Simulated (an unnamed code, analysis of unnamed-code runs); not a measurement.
# Cu_Nb in NbPO5 (P4/nmm), charge −2, part 2 of 2

How does the lattice of NbPO5 (P4/nmm) respond to Cu_Nb at charge −2, and which states lie at the filling edge? The model is a cell of 56 host atoms with 1 Nb taken out and 1 Cu put in.

unnamed code; plane-wave PAW DFT, PBEsol; relaxation and single points of a defect supercell at fixed charge in a uniform background.

So far: Set-up; Relaxing the atoms, PBEsol.

In doubt: warnings of the run leave room for a lower electronic state (step 2), so energies may not be the lowest and differences between runs may mislead.

## Step 2: Relaxing the atoms, PBEsol (continued)

Level of this step: plane-wave PAW DFT, PBEsol; relaxation of all atoms of a defect supercell at fixed charge in a uniform background (unnamed code).

The steps of the relaxation:

```
step  energy less that of the first step (eV)  largest force component (eV/Å)
   1                                   0.0000                          6.3619
   2                                  -1.1993                          3.9568
   3                                  -1.7878                          0.9232
   4                                  -1.8800                          0.5261
   5                                  -1.9672                          0.4450
   6                                  -2.0431                          0.6850
   7                                  -2.1856                          0.9901
   8                                  -2.1967                          1.8199
   9                                  -2.3723                          0.4469
  10                                  -2.3317                          0.5458
  11                                  -2.3878                          0.0889
  12                                  -2.3887                          0.0324
  13                                  -2.3893                          0.0218
  14                                  -2.3894                          0.0088
```

Relaxation step 10 was tried and not accepted.

The atoms that moved most (Å, from the sites as typed, ahead of the random displacement, the mean shift of all atoms taken out):

```
atom      dx      dy      dz  length
 Cu3   0.002  -0.004  -0.535   0.535
 O41   0.032  -0.059   0.301   0.308
Nb31   0.000   0.001  -0.240   0.240
 O39  -0.012  -0.076   0.099   0.126
 O47   0.074   0.015   0.089   0.117
 O45  -0.070   0.019   0.063   0.096
 O13   0.002  -0.002  -0.089   0.089
 O37  -0.008   0.069   0.052   0.086
```

The largest force component ends at 0.0088 eV/Å, within the tolerance of 0.01 eV/Å. The energy fell by 2.39 eV, counted from the randomly displaced start.

Neighbours of Cu3 at the end:

```
atom  distance (Å)
 O13         1.858
 O11         1.975
 O19         1.975
 O17         1.976
  O9         1.977
 O41         2.606
  P6         3.222
  P7         3.223
  P8         3.224
  P5         3.225
```

## Step 3: Single point on the relaxed structure

Defect states can disperse in a cell of this size, so the energy is taken again at a 2×2×2 shifted mesh, on the relaxed structure. This run also reports how far each state near the gap is spread.

The sampling is now a 2×2×2 shifted mesh.

qm2.point/input.yaml reads:

```yaml
crystal:
  checkpoint: "../qm2.relax_smeared.run"
  host: checkpoint
total_charge: -2
basis:
  ecutwfc: 420
  xc_grid: 2
hamiltonian:
  xc: pbesol
kpoints:
  mp_grid: { grid: [2, 2, 2], shift: [0.5, 0.5, 0.5] }
scf:
  occupations: { method: fermi_dirac, width: 0.01 }
  max_iter: 100
output:
  forces: true
  eigenvalues: true
  charged_corrections:
    epsilon: [4.22, 4.22, 4.06]
    static_epsilon: [14.19, 14.19, 7.81]
    defect_position: [0.25, 0.25, 0.389293]
  eigenstates: { localisation: true }
  populations: true
  band_densities: [{ bands: [v1, v1] }, { bands: [c1, c1] }]
  write_density: true
  write_potential: true
  volumetric_format: npy
checkpoint:
  read: "../qm2.relax_smeared.run"
  write: "../qm2.point.run"
  compress: false
  write_wavefunctions: false
  write_every: 100000
```

Run with:

```console
dft run input.yaml --threads 4 --pin off --max-ram 7536MiB --backend cpu --events-out ev --progress --plain --runs-dir out
```

Numbers of over 12 decimals in the logs are rounded to 6 here.

The program printed:

```text
[...]
crystal.checkpoint: the structure is that of <dir>, a `relax` run, at its step 14: its result, under pbesol at a charge of -2 e; 56 atoms read, 0 with a starting moment; crystal.structure_sha256 for this input is
[...]
Crystal: 56 atoms, lattice volume = 677.447 Å³
Basis set: ecut = 420 eV, 13311 PW (Γ), exchange–correlation on 128×128×120 points (8 copies of the dense FFT grid, shifted against one another)
Bands: 252, of which v1, the nominal top of the filled ones, is band 196 counted from 1 (195 counted from 0)
Symmetry: 1 space group operations
[...]
k-points: 4 of 8 (time reversal used)
[...]
Stability of the state it starts from, as read at its close in the unpolarized treatment: not read negative (Ritz values of 1 − χ₀K, real part plus size of imaginary part, from 1.2 to 1.4, by its mixing steps under no symmetry)
[...]
iter 1 solved again at ethr=5.52e-4 eV; its pass at ethr=3.10e-3 eV (dr2=2.16e0 eV) is discarded
[...]
SCF iter  19: F=-66426.286545 eV  HF=-66426.286545 eV  |F-HF|=1.62e-9  |Δ(HF+E_count)|=   1.17e-8  Δρ=2.03e-6  dr2=2.49e-8  ethr=2.55e-11  ⟨swp⟩=17.8  Hψ=8155  notcnv=0
SCF 1 converged in 19 iterations: F = -66426.286545 eV  dr2 = 2.49e-8
[...]
SCF converged after 19 iterations
Free energy (F): -66426.286545 eV
[...]
Internal energy: -66426.265133 eV  (E = F + TS)
E sigma→0 (E₀):  -66426.275839 eV
Entropy (-TS):   -0.021412 eV (-0.382 meV/atom)
Fermi energy:    6.507385 eV
[...]
--- Forces (eV/Å), atoms counted from 1 ---
  atom   1  Nb    -0.00178739     0.00559072     0.61097487
  atom   2  Nb    -0.02894321     0.02295836     0.61073445
  atom   3  Cu     0.00965795    -0.01451961     0.33582533
  [... 2 atoms left out ...]
  atom   6  P     -0.00312806    -0.17333785     0.13214003
  atom   7  P      0.17698527     0.00559938     0.12751128
  atom   8  P     -0.18333267     0.00444059     0.12727382
  atom   9  O      0.00033366     0.26428706    -0.09727727
  [... 1 atom left out ...]
  atom  11  O     -0.00000854    -0.28595387    -0.10647894
  [... 1 atom left out ...]
  atom  13  O     -0.00705805     0.01054352    -0.28566060
  [... 3 atoms left out ...]
  atom  17  O     -0.26936537    -0.00032665    -0.09827723
  [... 1 atom left out ...]
  atom  19  O      0.27890754    -0.00048306    -0.10422465
  [... 21 atoms left out ...]
  atom  41  O     -0.04081403     0.07801505    -0.73106037
  [... 15 atoms left out ...]
  max |Σ_I F_I| component: 4.83e-5 eV/Å
[...]
F Makov-Payne    = n/a  (the rows are of the electrons' constant alone; dft place-levels tells what screens the charge)
[...]
--- Band table (eV) ---
[...]
[... further k-points left out ...]
--- Löwdin populations: 56 sites ---
  site symbol       q [e]
     0     Nb     11.4921
     1     Nb     11.4921
     2     Cu     17.6462
  [... 2 atoms left out ...]
     5      P      2.8369
     6      P      2.8369
     7      P      2.8371
     8      O      6.7929
  [... 1 atom left out ...]
    10      O      6.7913
  [... 1 atom left out ...]
    12      O      6.6717
  [... 3 atoms left out ...]
    16      O      6.7926
  [... 1 atom left out ...]
    18      O      6.7917
  [... 21 atoms left out ...]
    40      O      6.5090
  [... 15 atoms left out ...]
  spilling = 0.010932 (of n_electrons = 392.000000)
--- Band densities, each state counted as filled ---
  window                                       electrons  max residual (eV)  cut levels
  bands: [v1, v1]                               2.000000             2.6e-9           0
  bands: [c1, c1]                               2.000000             1.5e-8           0
```

Elapsed: 38 s, on 4 threads of Intel Xeon Platinum 8488C (Sapphire Rapids), shared host; peak memory 3.4 GiB; 2.4 min of CPU time.

Reading the cycles: dr2 is the Hartree energy of the density residual (eV), the measure of convergence; HF is the Harris–Foulkes estimate of the energy, which meets the free energy F at convergence.

Under PBEsol at a 2×2×2 shifted mesh the largest force component on this structure is 0.79 eV/Å, so it isn't at rest in these settings.

States next to the filling edge at the first k-point, on the run's own zero (eigenstates.tsv). The participation number counts the atoms that a state is spread over, of 56; bands count from 0.

```
spin  band  energy (eV)  occupation  participation  largest share on  share
both   191        5.414        2.00            5.7               Cu3   0.36
both   192        5.582        2.00           11.4               O17   0.15
both   193        5.730        2.00            2.7               O13   0.57
both   194        5.740        2.00            2.7               O13   0.56
both   195        6.495        1.55            3.8               Cu3   0.48
both   196        6.519        0.46            4.2               Cu3   0.42
both   197        8.644        0.00            5.8              Nb30   0.29
both   198        8.700        0.00            6.1              Nb32   0.34
both   199        8.835        0.00            5.6               Nb4   0.40
both   200        8.916        0.00           10.9              Nb31   0.24
both   201        8.925        0.00            6.2               Nb2   0.28
```

Valence electrons by atom (Löwdin), nearest atoms first, with the excess over far atoms of the same element, which can also hold differences between inequivalent host sites (the log counts sites from 0):

```
atom  distance from the centre (Å)  electrons  excess
 Cu3                          0.54     17.646       -
  O9                          1.96      6.793   0.152
 O17                          1.96      6.793   0.151
 O19                          1.97      6.792   0.151
 O11                          1.97      6.791   0.150
 O41                          2.07      6.509  -0.132
 O13                          2.39      6.672   0.030
  P6                          3.35      2.837   0.028
```

Valence density in the ac plane at fractional y = 0.250, through the centre, with atoms of Nb and Cu and O within 0.45 Å of it. It is the smooth field of the valence electrons, not physical close to the nuclei.

Ten steps, logarithmic in the rise over the least value, from '_' (0 e/Å³) to '@' (42 e/Å³), each cell a mean:
```
________..::--::..________________..--==--::________
________::==++==--..______________::==++++--..______
________--++++++==..______________::==++++--..______
________--++++++==..______________..--====::________
________::======--..________________..::::..________
________..::----..__________________......__________
________..--====::________________..::----::________
________::==++++--..______________::==++++--..______
________::==++++--..____________..--++++++==::______
________..::----..________________::==++++==..______
__________......__________________..--====::..______
__________________________________..::----::________
____________....__________________..--++==::..______
________..--====::________________::==**++--..______
________::**@@%%==..______________..==++++--..______
________::##@@@@++..________________::--::..________
________..++##**--..________________......__________
__________::--::..__________________..::::..________
__________::::::..________________..--====::..______
________..--++==::..____________..--++++++==..______
________::==**++--..____________..--++++++==::______
________..==++==--..______________::==++==--..______
________..::--::..________________..::----::________
```
Columns run along a (9.1 Å), rows up along c (8.1 Å). Atoms in or near the plane, at fractional coordinates: Nb at (0.75, 0.11), Cu at (0.25, 0.32), O at (0.25, 0.10), O at (0.75, 0.40), Nb at (0.75, 0.61), Nb at (0.25, 0.86), O at (0.25, 0.64), O at (0.75, 0.89).

Electrostatic potential energy in the ac plane at fractional y = 0.250, through the centre, with atoms of Nb and Cu and O within 0.45 Å of it. With pseudopotentials it is smooth inside the atoms' cores, unlike the true potential.

Ten even steps from '_' (-63 eV) to '@' (13 eV), each cell a mean:
```
@@@@@@@@%%**++**##%%@@@@@@@@@@@@@@@@##++**%%@@@@@@@@
@@@@@@%%**::....==##@@@@@@@@@@@@@@@@++::--##@@@@@@@@
@@@@@@%%==______::**%%@@@@@@@@@@@@%%==::--**@@@@@@@@
@@@@@@%%==______::**%%@@@@@@@@@@@@@@##++++%%@@@@@@@@
@@@@@@%%**--....==##@@@@@@@@@@@@@@@@@@%%%%@@@@@@@@@@
@@@@@@@@%%##****##%%@@@@@@@@@@@@@@%%%%##%%%%@@@@@@@@
@@@@@@@@@@**==++%%@@@@@@@@@@@@@@@@##++====**%%@@@@@@
@@@@@@@@%%==::--##@@@@@@@@@@@@@@%%++::____--##%%@@@@
@@@@@@@@@@++----##@@@@@@@@@@@@@@%%==______..**%%@@@@
@@@@@@@@@@%%**##@@@@@@@@@@@@@@@@%%++..____::**%%@@@@
@@@@@@@@@@@@@@@@@@@@@@@@@@@@@@@@%%##==::--++%%@@@@@@
@@@@@@@@@@@@@@@@@@@@@@@@@@@@@@@@@@%%##****%%@@@@@@@@
@@@@@@@@@@%%%%%%@@@@@@@@@@@@@@@@@@@@**====##@@@@@@@@
@@@@@@@@%%**==++##@@@@@@@@@@@@@@@@%%==::::**@@@@@@@@
@@@@@@@@##--..::==%%@@@@@@@@@@@@@@@@++--==##@@@@@@@@
@@@@@@@@**::....==%%@@@@@@@@@@@@@@@@%%####@@@@@@@@@@
@@@@@@@@##==::--++%%@@@@@@@@@@@@@@@@%%%%%%@@@@@@@@@@
@@@@@@@@@@##****%%@@@@@@@@@@@@@@@@%%##****%%%%@@@@@@
@@@@@@@@@@%%##%%@@@@@@@@@@@@@@@@%%**--..::++%%@@@@@@
@@@@@@@@@@**--==##@@@@@@@@@@@@@@%%++______::**%%@@@@
@@@@@@@@@@==::--**@@@@@@@@@@@@@@%%==______..**%%@@@@
@@@@@@@@@@**--==##@@@@@@@@@@@@@@%%**::__..==##@@@@@@
@@@@@@@@@@%%####%%@@@@@@@@@@@@@@@@%%**==++##%%@@@@@@
```
Columns run along a (9.1 Å; values clipped at the 3rd and 97th percentile), rows up along c (8.1 Å). Atoms in or near the plane, at fractional coordinates: Nb at (0.75, 0.11), Cu at (0.25, 0.32), O at (0.25, 0.10), O at (0.75, 0.40), Nb at (0.75, 0.61), Nb at (0.25, 0.86), O at (0.25, 0.64), O at (0.75, 0.89).

From the caveats of place-levels on the PBEsol run of this state at a 2×2×2 shifted mesh, each cut to its opening words:

- charge −2: it parts from the run at its places by a charge that spreads by about 2.2 Å along one vector (1.6 Å or more is wide), by its potential at epsilon [4.22, 4.22, [...]
- charge −2: its alignment with the host at atomic sites is doubtful: the mean over the far sites moves by +0.1984 eV from their farther parts to their nearer, more than [...]
- charge −2: the host's ions (past the first shell or, of a walk that freed a part, those that it held) aren't shown at rest: they stand up to 0.253 Å off their sites, 0.95 [...]
- charge −2: the far atoms show a dipole or second moment of the defect's charge, for which the correction takes or leaves out 0.105 eV: further moments aren't read, and [...]
- charge −2: its sublattices stand up to 0.0313 Å off the host's, which by the two runs' forces adds about -0.05 eV to its energy against the host's, and moves the band [...]

## Step 4: Summary of results

* charge: −2
* total moment: none, the run has no spin polarisation
* energy over the lowest state of this charge, uncorrected: 0.46 eV
* energy gained in the first finished relaxation of this state as set up: 2.39 eV, from the randomly displaced start
* largest displacement from the ideal sites: 0.54 Å
* neighbours of Cu3: O 1.86, O 1.97, O 1.98, O 1.98, O 1.98, O 2.61 Å
* move of Cu3 off its site: 0.54 Å
* states at the filling edge: filled in part

**Reading.** At charge −2 the cell relaxes by 2.39 eV from its start (a figure that depends in part on that start) in its first finished relaxation; after the last one (PBEsol) atoms stand up to 0.54 Å from the ideal sites. place-levels (PBEsol) holds charge −2 at 2 μB (lowest) and 0 μB (0.45 eV over the lowest). Another run of this charge, with another spin or start, lies 0.46 eV lower under PBEsol at a 2×2×2 shifted mesh, so this is not the ground state. The energy fell by 2.389 eV from the randomly displaced start; against the sites as typed, Cu3 ends farthest off, by 0.54 Å, once the mean shift is taken out. Under PBEsol at a 2×2×2 shifted mesh, some levels at the filling edge are filled in part, under a smearing of 0.01 eV. Limits: the images are only 8.1 Å apart; PBEsol makes the gap too small and tends to spread out bound carriers; force components of up to 0.79 eV/Å remain in a run at the final settings.

[Logs are printed without paths, hosts, clocks, repeated set-up lines and the standing remarks that a program may print on its own settings, such as how far it seeks lower states.]

[Hosts, paths, dates, database ids (printed as entryN), source tags and the programs' standing remarks are cut or masked in the printed files.]

[A defect's name tells the site on which it was built; relaxed atoms can leave that site.]

[For some hosts the program warned that the k-mesh of the response run may be too coarse for force constants and the static dielectric constant; such warnings are not shown here.]
